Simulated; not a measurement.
# Bands by layer and vacuum level of the (100) face of CsCl-type CaIn (slab Ca4In3), part 3 of 3

How far below the vacuum do the levels of the (100) face of CsCl-type CaIn (slab Ca4In3) lie, and where along the normal do they sit? Spin–orbit coupling is left out of the bands unless a step names it.

DFT, LDA, plane-wave PAW, default files, scalar-relativistic.

So far, work function, upper face (eV): step 3 (relaxation) 2.87; step 4 (bands by layer) 2.85.

### Step 5. Maps in the surface zone

Analysers record intensity over the zone at fixed energy, so the same weights are taken on a square grid of wave vectors.

File input.yaml:

```yaml
crystal:
  lattice:
    - [3.84336532, 0.0, 0.0]
    - [0.0, 3.84336532, 0.0]
    - [0.0, 0.0, 24.53009596]
  atoms:
    - { symbol: Ca, position: [1.0, 1.0, 0.721648647] }
    - { symbol: In, position: [0.5, 0.5, 0.6545221922] }
    - { symbol: Ca, position: [1.0, 1.0, 0.578339794] }
    - { symbol: In, position: [0.5, 0.5, 0.5] }
    - { symbol: Ca, position: [1.0, 1.0, 0.421660206] }
    - { symbol: In, position: [0.5, 0.5, 0.3454778078] }
    - { symbol: Ca, position: [1.0, 1.0, 0.278351353] }
kpoints:
  mp_grid: { grid: [10, 10, 1] }
scf:
  occupations: { method: fermi_dirac, width: 0.05 }
  n_extra_bands: 12
hamiltonian:
  xc: lda
  pseudopotentials: { kind: paw }
output:
  forces: true
  write_potential: true
  volumetric_format: []
  eigenstates:
    kpoints:
      - [0.3797457, 0.3797457, 0.0]
      - [0.4572775, 0.3797457, 0.0]
      - [-0.4651907, 0.3797457, 0.0]
      - [-0.3876589, 0.3797457, 0.0]
      - [-0.3101271, 0.3797457, 0.0]
      - [-0.2325953, 0.3797457, 0.0]
      # [... 37 more points ...]
      - [0.0, -0.0775318, 0.0]
      - [0.0, 0.0, 0.0]
    e_range: [-3.0, 1.5]
    unfold:
      supercell_matrix: [[1, 0, 0], [0, 1, 0], [0, 0, 1]]
      layers:
        axis: 3
        edges: [0.115287, 0.383569, 0.394782, 0.605218, 0.616431, 0.884713]
```

Command:

```console
$ dft run input.yaml --threads 2 --pin off --max-ram 6144MiB --backend cpu --events-out ev --progress --plain --runs-dir out
```

Numbers of over 12 decimals in the logs are rounded to 6 here.

Log:

```text
[...]
Crystal: 7 atoms, lattice volume = 362.345 Å³
Basis set: ecut = 420 eV, 7121 PW (Γ)
Bands: 52, of which v1, the nominal top of the filled ones, is band 40 counted from 1 (39 counted from 0)
Symmetry: 16 space group operations
[...]
k-points: 21 of 100
[...]
SCF iter   1: F=—  HF=-23464.436474 eV  |F-HF|=—  |Δ(HF+E_count)|=         —  Δρ=4.85e-3  dr2=8.83e-2  ethr=1.77e-3  ⟨swp⟩=14.5  Hψ=5878  notcnv=0  defer=10
[...]
SCF iter   8: F=-23464.415288 eV  HF=-23464.415288 eV  |F-HF|=5.67e-9  |Δ(HF+E_count)|=   3.94e-9  Δρ=1.47e-6  dr2=1.11e-8  ethr=1.27e-10  ⟨swp⟩=19.0  Hψ=7643  notcnv=0
SCF 1 converged in 8 iterations: F = -23464.415288 eV  dr2 = 1.11e-8
[...]
SCF converged after 8 iterations
Free energy (F): -23464.415288 eV
[...]
Internal energy: -23464.383633 eV  (E = F + TS)
E sigma→0 (E₀):  -23464.399460 eV
Entropy (-TS):   -0.031655 eV (-4.522 meV/atom)
Fermi energy:    3.381725 eV
[...]
--- Forces (eV/Å), atoms counted from 1 ---
  atom   1  Ca    -0.00000000     0.00000000     0.07195040
  atom   2  In     0.00000000     0.00000000    -0.02910645
  atom   3  Ca     0.00000000     0.00000000    -0.32379537
  atom   4  In     0.00000000    -0.00000000     0.00000000
  atom   5  Ca    -0.00000000     0.00000000     0.32379537
  atom   6  In     0.00000000     0.00000000     0.02910645
  atom   7  Ca     0.00000000     0.00000000    -0.07195040
  max |Σ_I F_I| component: 2.78e-17 eV/Å
--- Band table (eV; the first three rows and the last of 21) ---
  k-point 0: bands = [... 36 lower, 2.6359, 3.5621, 4.0665, 4.3523, 4.3893, 4.4373, 4.7293, 4.8938, ... 8 higher]
  k-point 1: bands = [... 36 lower, 2.6934, 3.6107, 3.9796, 3.9935, 4.1890, 4.3922, 4.4997, 4.8646, ... 8 higher]
  k-point 2: bands = [... 36 lower, 2.7261, 2.8970, 3.2772, 3.5655, 3.9092, 4.3204, 4.5643, 4.8907, ... 8 higher]
  k-point 20: bands = [... 36 lower, 1.7824, 1.7824, 1.9819, 1.9819, 2.2299, 3.6357, 4.0252, 4.5475, ... 8 higher]
```

Run time: 35 s. Hardware: 2 threads of Arm Neoverse V1, shared host; peak memory 0.74 GiB; 69 s of CPU time.

A(k, E = +0.00 eV), top over kx and ky. Zero: Fermi level; centre [0, 0, 0]; axes [1, 0, 0], [0, 1, 0].

Ten even steps from '0' (0.05 eV⁻¹) to '9' (2.23 eV⁻¹):
```
00000400000400000
00000400000400000
00000400000400000
00000600000600000
00000168686100000
44461922222916444
00006244944260000
00008240004280000
00006290009260000
00008240004280000
00006244944260000
44461922222916444
00000168686100000
00000600000600000
00000400000400000
00000400000400000
00000400000400000
```
Columns: kx (Å⁻¹) from -1.01 to 1.01; rows upwards: ky (Å⁻¹) from -1.01 to 1.01.

A(k, E = -0.50 eV), top over kx and ky. Zero: Fermi level; centre [0, 0, 0]; axes [1, 0, 0], [0, 1, 0].

Values in eV⁻¹, 12 rows by 16 columns, each cell a mean:
```
0.07 0.06 0.06 0.18 0.60 0.63 0.31 0.24 0.24 0.31 0.63 0.60 0.18 0.06 0.06 0.07
0.06 0.05 0.05 0.24 0.83 0.65 0.26 0.22 0.22 0.26 0.65 0.83 0.24 0.05 0.05 0.06
0.14 0.19 0.19 0.21 0.59 0.72 0.39 0.30 0.30 0.39 0.72 0.59 0.21 0.19 0.19 0.14
0.58 0.84 0.81 0.63 1.03 1.93 0.34 0.18 0.18 0.34 1.93 1.03 0.63 0.81 0.84 0.58
0.44 0.45 0.43 0.54 0.68 1.55 0.80 0.42 0.42 0.80 1.55 0.68 0.54 0.43 0.45 0.44
0.25 0.25 0.23 0.31 0.18 0.32 0.40 0.16 0.16 0.40 0.32 0.18 0.31 0.23 0.25 0.25
0.25 0.25 0.23 0.31 0.18 0.32 0.40 0.16 0.16 0.40 0.32 0.18 0.31 0.23 0.25 0.25
0.44 0.45 0.43 0.54 0.68 1.55 0.80 0.42 0.42 0.80 1.55 0.68 0.54 0.43 0.45 0.44
0.58 0.84 0.81 0.63 1.03 1.93 0.34 0.18 0.18 0.34 1.93 1.03 0.63 0.81 0.84 0.58
0.14 0.19 0.19 0.21 0.59 0.72 0.39 0.30 0.30 0.39 0.72 0.59 0.21 0.19 0.19 0.14
0.06 0.05 0.05 0.24 0.83 0.65 0.26 0.22 0.22 0.26 0.65 0.83 0.24 0.05 0.05 0.06
0.07 0.06 0.06 0.18 0.60 0.63 0.31 0.24 0.24 0.31 0.63 0.60 0.18 0.06 0.06 0.07
```
Columns: kx (Å⁻¹) from -1.01 to 1.01; rows upwards: ky (Å⁻¹) from -1.01 to 1.01.

Levels are drawn here with a half width of 0.05 eV, so heights of A(k,E) don't compare between steps with other widths.

In the map at +0.00 eV the intensity peaks 0.54 Å⁻¹ from the map's centre (the map runs past the first zone), and 25 % of the points pass 30 % of that peak; the grid step of 0.13 Å⁻¹ is coarse against sharp contours.

### Step 6. What came out

| Property | Result |
| --- | --- |
| work function | 2.85 eV |
| states held at the top | 2.06 eV at M (50 % on each face); 2.06 eV at M (50 % on each face) |

**Reading.** The Fermi level of the (100) face of CsCl-type CaIn (slab Ca4In3) lies 2.85 eV below the vacuum. 2 levels of weight over 0.3 between −3.0 and 2.5 eV at the labelled points keep to the outer layers (over 36 % in the top region, under 6 % in the middle), as surface states do (in so thin a slab a quantum-well level with a node in the middle can look the same); of these the nearest to the zero is at 2.06 eV (M), an empty state that only inverse or two-photon photoemission would see. At 21.2 eV the valence spectrum has its highest listed peaks within 10.8 eV at 0.1 eV (Ca 3d*), 0.6 eV (Ca 3d*) and 1.4 eV (In 5p). At 1486.7 eV the valence spectrum has its highest listed peak within 13 eV at 1.4 eV (In 5p), and the deeper In 4d line at 14.2 eV is higher still (without the spin–orbit splitting that a measurement shows). The shell named is the one with most of the intensity, cross sections included, not always the one with most states there. In the main run, from 1486.7 eV towards hard X-rays the In 5s share grows by 21 points, as its cross section falls more slowly with photon energy than those of the shells it gains on. The structure comes from a computed Materials Project entry, not from a measurement. Semilocal functionals put filled localised shells such as In 4d too near the top of the filled states. Small or evenly spaced maxima in the DOS and spectra can be ripples of the k-mesh or the slab's few quantum-well levels. Spin–orbit coupling is left out, which matters for the heavy atoms here. The slab's own atoms span 10.9 Å, so bulk bands appear as a few quantum-well levels, and states of the two faces can mix.

[Logs are printed without paths, hosts, clocks, repeated set-up lines and the standing remarks that a program may print on its own settings, such as how far it seeks lower states.]

[Hosts, paths, dates, database ids (printed as entryN), source tags and the programs' standing remarks are cut or masked in the printed files.]

[Maps of the electrostatic potential energy from the program leave out the sawtooth potential of an applied field or a dipole correction, so their vacuum need not be flat; work functions include it.]
